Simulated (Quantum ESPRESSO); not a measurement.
# AlAs (F-43m): phonons against volume, part 4 of 8

Which modes of AlAs drive its thermal expansion?

What experiment has found for this phase:
- heat capacity C_P per formula unit 45.8 J/mol/K and bulk modulus 77 GPa near room temperature (given in “High-Throughput Prediction of Finite-Temperature Properties using the Quasi-Harmonic Approximation”, 2016, arXiv:1603.06924)

Quantum ESPRESSO 7.5; DFT PBE, scalar-relativistic, plane waves, GBRV ultrasoft pseudopotentials.

So far. Step 3 (Relaxation): After the last step pw.x solved the final cell once more on a basis chosen for it, which moves the energy without moving the atoms. Step 4 (Ground state at this cell): On a basis chosen for the relaxed cell the pressure is 0.004 GPa, small enough for phonons.

### 5. Born charges and dielectric tensor

In a polar crystal the Born charges and ε∞ give the long-range dipole term that a finite supercell misses. They are those of this k-mesh and were not tested on a denser one; where the gap is small they converge slowly, and the LO modes with them.

Input file ph.in:

```
phonons
&inputph
   prefix = 'x'
   outdir = './tmp'
   fildyn = 'x.dyn'
   tr2_ph = 1.0d-18
   epsil = .true.
/
0.000000000 0.000000000 0.000000000
```

Input file scf.in:

```
&control
   calculation = 'scf'
   prefix = 'x'
   outdir = './tmp'
   pseudo_dir = './pseudo'
   tprnfor = .true.
   tstress = .true.
/
&system
   ibrav = 0
   nat = 2
   ntyp = 2
   ecutwfc = 40.0
   ecutrho = 240.0
   occupations = 'fixed'
   nbnd = 6
/
&electrons
   conv_thr = 1.0d-12
   mixing_beta = 0.7
   electron_maxstep = 100
/
ATOMIC_SPECIES
 Al     26.9815  Al.upf
 As     74.9216  As.upf
CELL_PARAMETERS angstrom
     0.000000000    2.866789074    2.866789074
     2.866789074    0.000000000    2.866789074
     2.866789074    2.866789074    0.000000000
ATOMIC_POSITIONS crystal
 Al     0.000000000   0.000000000   0.000000000
 As     0.250000000   0.250000000   0.250000000
K_POINTS automatic
 8 8 8 0 0 0
```

On the command line:

```
OMP_NUM_THREADS=1 mpirun -n 4 ph.x -nk 4 -in ph.in > ph.out
```

What it wrote:

```text
[banner, memory and clock lines left out]
Program PHONON v.7.5

     ./tmp/x.save/

     IMPORTANT: XC functional enforced from input :
     Exchange-correlation= PBE
                           (   1   4   3   4   0   0   0)
     Any further DFT definition will be discarded
     Please, verify this is what you really want

     G-vector sticks info

     Reading collected, re-writing distributed wavefunctions in ./tmp/

     Number and degeneracy of irreps per q-point
       N         xq(1)         xq(2)         xq(3)   N irreps
       1   0.000000000   0.000000000   0.000000000       2
        3   3

     Calculation of q =    0.0000000   0.0000000   0.0000000

     phonons

     bravais-lattice index     =            0
     lattice parameter (alat)  =       7.6614  a.u.
     unit-cell volume          =     317.9903 (a.u.)^3
     number of atoms/cell      =            2
     number of atomic types    =            2
     kinetic-energy cut-off    =      40.0000  Ry
     charge density cut-off    =     240.0000  Ry
     convergence threshold     =      1.0E-18
     beta                      =       0.7000
     number of iterations used =            4
     Exchange-correlation= PBE
                           (   1   4   3   4   0   0   0)

     celldm(1)=    7.66143  celldm(2)=    0.00000  celldm(3)=    0.00000
     celldm(4)=    0.00000  celldm(5)=    0.00000  celldm(6)=    0.00000

     crystal axes: (cart. coord. in units of alat)
               a(1) = (  0.0000  0.7071  0.7071 )
               a(2) = (  0.7071  0.0000  0.7071 )
               a(3) = (  0.7071  0.7071  0.0000 )

     reciprocal axes: (cart. coord. in units 2 pi/alat)
               b(1) = ( -0.7071  0.7071  0.7071 )
               b(2) = (  0.7071 -0.7071  0.7071 )
               b(3) = (  0.7071  0.7071 -0.7071 )

     Atoms inside the unit cell:

     Cartesian axes

     site n.  atom      mass           positions (alat units)
        1  Al     26.9815   tau(    1) = (    0.00000    0.00000    0.00000  )
        2  As     74.9216   tau(    2) = (    0.35355    0.35355    0.35355  )

     Computing dynamical matrix for
                    q = (   0.0000000   0.0000000   0.0000000 )

     25 Sym.Ops. (with q -> -q+G )

     G cutoff =  356.8377  (  19891 G-vectors)     FFT grid: ( 40, 40, 40)
     G cutoff =  237.8918  (  10969 G-vectors)  smooth grid: ( 32, 32, 32)
     number of k points=    29
                       cart. coord. in units 2pi/alat
        k(    1) = (   0.0000000   0.0000000   0.0000000), wk =   0.0039062
        k(    2) = (   0.0883883   0.0883883  -0.0883883), wk =   0.0312500
        k(    3) = (   0.1767767   0.1767767  -0.1767767), wk =   0.0312500
        k(    4) = (   0.2651650   0.2651650  -0.2651650), wk =   0.0312500
        k(    5) = (  -0.3535534  -0.3535534   0.3535534), wk =   0.0156250
        k(    6) = (   0.1767767   0.0000000   0.0000000), wk =   0.0234375
        k(    7) = (   0.2651650   0.0883883  -0.0883883), wk =   0.0937500
        k(    8) = (   0.3535534   0.1767767  -0.1767767), wk =   0.0937500
        k(    9) = (  -0.2651650  -0.4419417   0.4419417), wk =   0.0937500
        k(   10) = (  -0.1767767  -0.3535534   0.3535534), wk =   0.0937500
        k(   11) = (  -0.0883883  -0.2651650   0.2651650), wk =   0.0937500
        k(   12) = (   0.0000000  -0.1767767   0.1767767), wk =   0.0468750
        k(   13) = (   0.3535534   0.0000000   0.0000000), wk =   0.0234375
        k(   14) = (   0.4419417   0.0883883  -0.0883883), wk =   0.0937500
        k(   15) = (  -0.1767767  -0.5303301   0.5303301), wk =   0.0937500
        k(   16) = (  -0.0883883  -0.4419417   0.4419417), wk =   0.0937500
[...]
k(   22) = (   0.3535534   0.1767767   0.0000000), wk =   0.0937500
        k(   23) = (  -0.2651650  -0.4419417   0.6187184), wk =   0.1875000
        k(   24) = (  -0.1767767  -0.3535534   0.5303301), wk =   0.0937500
        k(   25) = (  -0.1767767  -0.5303301   0.7071068), wk =   0.0937500
        k(   26) = (  -0.0883883  -0.4419417   0.6187184), wk =   0.1875000
        k(   27) = (   0.0000000  -0.3535534   0.5303301), wk =   0.0937500
        k(   28) = (  -0.7071068   0.1767767  -0.0000000), wk =   0.0468750
        k(   29) = (  -0.7071068   0.3535534   0.0000000), wk =   0.0234375

     PseudoPot. # 1 for Al read from file:
     ./pseudo/Al.upf
     Pseudo is Ultrasoft + core correction, Zval =  3.0
     Using radial grid of  893 points,  3 beta functions with:
                l(1) =   0
                l(2) =   1
                l(3) =   2
     Q(r) pseudized with  8 coefficients,  rinner =    0.900   0.900   0.900
                                                       0.900   0.900

     PseudoPot. # 2 for As read from file:
     ./pseudo/As.upf
     Pseudo is Ultrasoft + core correction, Zval =  5.0
     Using radial grid of  875 points,  6 beta functions with:
                l(1) =   0
                l(2) =   0
                l(3) =   1
                l(4) =   1
                l(5) =   2
                l(6) =   2
     Q(r) pseudized with  8 coefficients,  rinner =    1.300   1.300   1.300
                                                       1.300   1.300

     Mode symmetry, T_d (-43m)  point group:

     Electric field:
     Dielectric constant
     Born effective charges as d Force / d E

     Atomic displacements:
     There are    2 irreducible representations

     Representation     1      3 modes -  To be done

     Representation     2      3 modes -  To be done

     Alpha used in Ewald sum =   2.5000

     Electric Fields Calculation

      thresh= 1.000E-02 alpha_mix =  0.700 |ddv_scf|^2 =  2.530E-07

      thresh= 5.030E-05 alpha_mix =  0.700 |ddv_scf|^2 =  1.550E-08

      thresh= 1.245E-05 alpha_mix =  0.700 |ddv_scf|^2 =  9.398E-10

      thresh= 3.066E-06 alpha_mix =  0.700 |ddv_scf|^2 =  6.670E-12

      thresh= 2.583E-07 alpha_mix =  0.700 |ddv_scf|^2 =  1.234E-14

      thresh= 1.111E-08 alpha_mix =  0.700 |ddv_scf|^2 =  6.286E-16

      thresh= 2.507E-09 alpha_mix =  0.700 |ddv_scf|^2 =  2.889E-18

      thresh= 1.700E-10 alpha_mix =  0.700 |ddv_scf|^2 =  2.090E-19

     End of electric fields calculation

          Dielectric constant in cartesian axis

          (      10.134382743       0.000000000       0.000000000 )
          (       0.000000000      10.134382743       0.000000000 )
          (       0.000000000       0.000000000      10.134382743 )

          Effective charges (d Force / dE) in cartesian axis without acoustic sum rule applied (asr)

           atom    1  Al    Mean Z*:        2.13794
      Ex  (        2.13794       -0.00000        0.00000 )
      Ey  (        0.00000        2.13794       -0.00000 )
      Ez  (        0.00000       -0.00000        2.13794 )
           atom    2  As    Mean Z*:       -2.21449
      Ex  (       -2.21449       -0.00000        0.00000 )
      Ey  (       -0.00000       -2.21449       -0.00000 )
      Ez  (        0.00000       -0.00000       -2.21449 )

          Effective charges Sum: Mean:       -0.07655
             -0.07655       -0.00000        0.00000
             -0.00000       -0.07655       -0.00000
              0.00000       -0.00000       -0.07655

          Effective charges (d Force / dE) in cartesian axis with asr applied:
           atom    1  Al    Mean Z*:        2.17621
      E*x (        2.17621        0.00000       -0.00000 )
      E*y (        0.00000        2.17621        0.00000 )
      E*z (       -0.00000        0.00000        2.17621 )
           atom    2  As    Mean Z*:       -2.17621
      E*x (       -2.17621       -0.00000        0.00000 )
      E*y (       -0.00000       -2.17621       -0.00000 )
      E*z (        0.00000       -0.00000       -2.17621 )

     Representation #   1 modes #   1   2   3

     Self-consistent Calculation

      thresh= 1.000E-02 alpha_mix =  0.700 |ddv_scf|^2 =  5.115E-08

      thresh= 2.262E-05 alpha_mix =  0.700 |ddv_scf|^2 =  3.067E-09

      thresh= 5.538E-06 alpha_mix =  0.700 |ddv_scf|^2 =  1.314E-10

      thresh= 1.146E-06 alpha_mix =  0.700 |ddv_scf|^2 =  1.096E-12

      thresh= 1.047E-07 alpha_mix =  0.700 |ddv_scf|^2 =  1.707E-14

      thresh= 1.307E-08 alpha_mix =  0.700 |ddv_scf|^2 =  4.735E-16

      thresh= 2.176E-09 alpha_mix =  0.700 |ddv_scf|^2 =  3.622E-18

      thresh= 1.903E-10 alpha_mix =  0.700 |ddv_scf|^2 =  1.667E-19

     End of self-consistent calculation

     Convergence has been achieved

     Representation #   2 modes #   4   5   6

     Self-consistent Calculation

      thresh= 1.000E-02 alpha_mix =  0.700 |ddv_scf|^2 =  1.091E-08

      thresh= 1.044E-05 alpha_mix =  0.700 |ddv_scf|^2 =  9.056E-10

      thresh= 3.009E-06 alpha_mix =  0.700 |ddv_scf|^2 =  3.347E-12

      thresh= 1.830E-07 alpha_mix =  0.700 |ddv_scf|^2 =  1.544E-13

      thresh= 3.929E-08 alpha_mix =  0.700 |ddv_scf|^2 =  6.461E-15

      thresh= 8.038E-09 alpha_mix =  0.700 |ddv_scf|^2 =  5.143E-17

      thresh= 7.172E-10 alpha_mix =  0.700 |ddv_scf|^2 =  1.207E-18

      thresh= 1.099E-10 alpha_mix =  0.700 |ddv_scf|^2 =  5.040E-20

     End of self-consistent calculation

     Convergence has been achieved

     Number of q in the star =    1
     List of q in the star:
          1   0.000000000   0.000000000   0.000000000

          Dielectric constant in cartesian axis

          (      10.134382743       0.000000000       0.000000000 )
          (       0.000000000      10.134382743       0.000000000 )
          (       0.000000000       0.000000000      10.134382743 )

          Effective charges (d Force / dE) in cartesian axis without acoustic sum rule applied (asr)

           atom    1  Al    Mean Z*:        2.13794
      Ex  (        2.13794       -0.00000        0.00000 )
      Ey  (        0.00000        2.13794       -0.00000 )
      Ez  (        0.00000       -0.00000        2.13794 )
           atom    2  As    Mean Z*:       -2.21449
      Ex  (       -2.21449       -0.00000        0.00000 )
      Ey  (       -0.00000       -2.21449       -0.00000 )
      Ez  (        0.00000       -0.00000       -2.21449 )

          Effective charges Sum: Mean:       -0.07655
             -0.07655       -0.00000        0.00000
             -0.00000       -0.07655       -0.00000
              0.00000       -0.00000       -0.07655

          Effective charges (d Force / dE) in cartesian axis with asr applied:
           atom    1  Al    Mean Z*:        2.17621
      E*x (        2.17621        0.00000       -0.00000 )
      E*y (        0.00000        2.17621        0.00000 )
      E*z (       -0.00000        0.00000        2.17621 )
           atom    2  As    Mean Z*:       -2.17621
      E*x (       -2.17621       -0.00000        0.00000 )
      E*y (       -0.00000       -2.17621       -0.00000 )
      E*z (        0.00000       -0.00000       -2.17621 )

     Diagonalizing the dynamical matrix

     q = (    0.000000000   0.000000000   0.000000000 )

 **************************************************************************
     freq (    1) =      -0.089806 [THz] =      -2.995622 [cm-1]
     freq (    2) =      -0.089806 [THz] =      -2.995622 [cm-1]
     freq (    3) =      -0.089806 [THz] =      -2.995622 [cm-1]
     freq (    4) =      10.389896 [THz] =     346.569614 [cm-1]
     freq (    5) =      10.389896 [THz] =     346.569614 [cm-1]
     freq (    6) =      10.389896 [THz] =     346.569614 [cm-1]
 **************************************************************************

     Mode symmetry, T_d (-43m)  point group:

     freq (   1-   3) =         -3.0  [cm-1]   --> T_2  G_15 P_4   I+R
     freq (   4-   6) =        346.6  [cm-1]   --> T_2  G_15 P_4   I+R
```

It took 22 s on 4 MPI ranks of Intel Xeon 6975P-C (Granite Rapids), shared host.

This step gave:

```yaml
gamma_frequencies: -3, -3, -3, 346.6, 346.6, 346.6 cm⁻¹ (negative: imaginary)
gamma_symmetry: T_2 G_15 P_4 I+R, T_2 G_15 P_4 I+R, T_2 G_15 P_4 I+R, T_2 G_15 P_4 I+R, T_2 G_15 P_4 I+R, T_2 G_15 P_4 I+R
```

ε∞:

```
10.13  0.00  0.00
 0.00 10.13  0.00
 0.00  0.00 10.13
```

Born charge (rows field, columns displacement), before the sum rule (e), principal values of the symmetric part by kind of site:

```tsv
atom	atoms with these values	low	middle	high	mean
Al1	1	2.14	2.14	2.14	2.14
As2	1	-2.21	-2.21	-2.21	-2.21
```

In full for As2:

```
-2.21  0.00  0.00
 0.00 -2.21  0.00
 0.00  0.00 -2.21
```

The Born charges sum to zero within 0.077 e; the rest is removed before use. Acoustic frequencies in this log differ from zero by the error of the sum rule, which ph.x does not impose.

[end of part 4 of 8]

[Logs are printed without paths, hosts, clocks, repeated set-up lines and the standing remarks that a program may print on its own settings, such as how far it seeks lower states.]

[Hosts, paths, dates, database ids (printed as entryN), source tags and the programs' standing remarks are cut or masked in the printed files.]

[A step with changed settings may run another functional than the one named; its input shows which.]

[Of the runs on displaced cells, only some may be shown.]
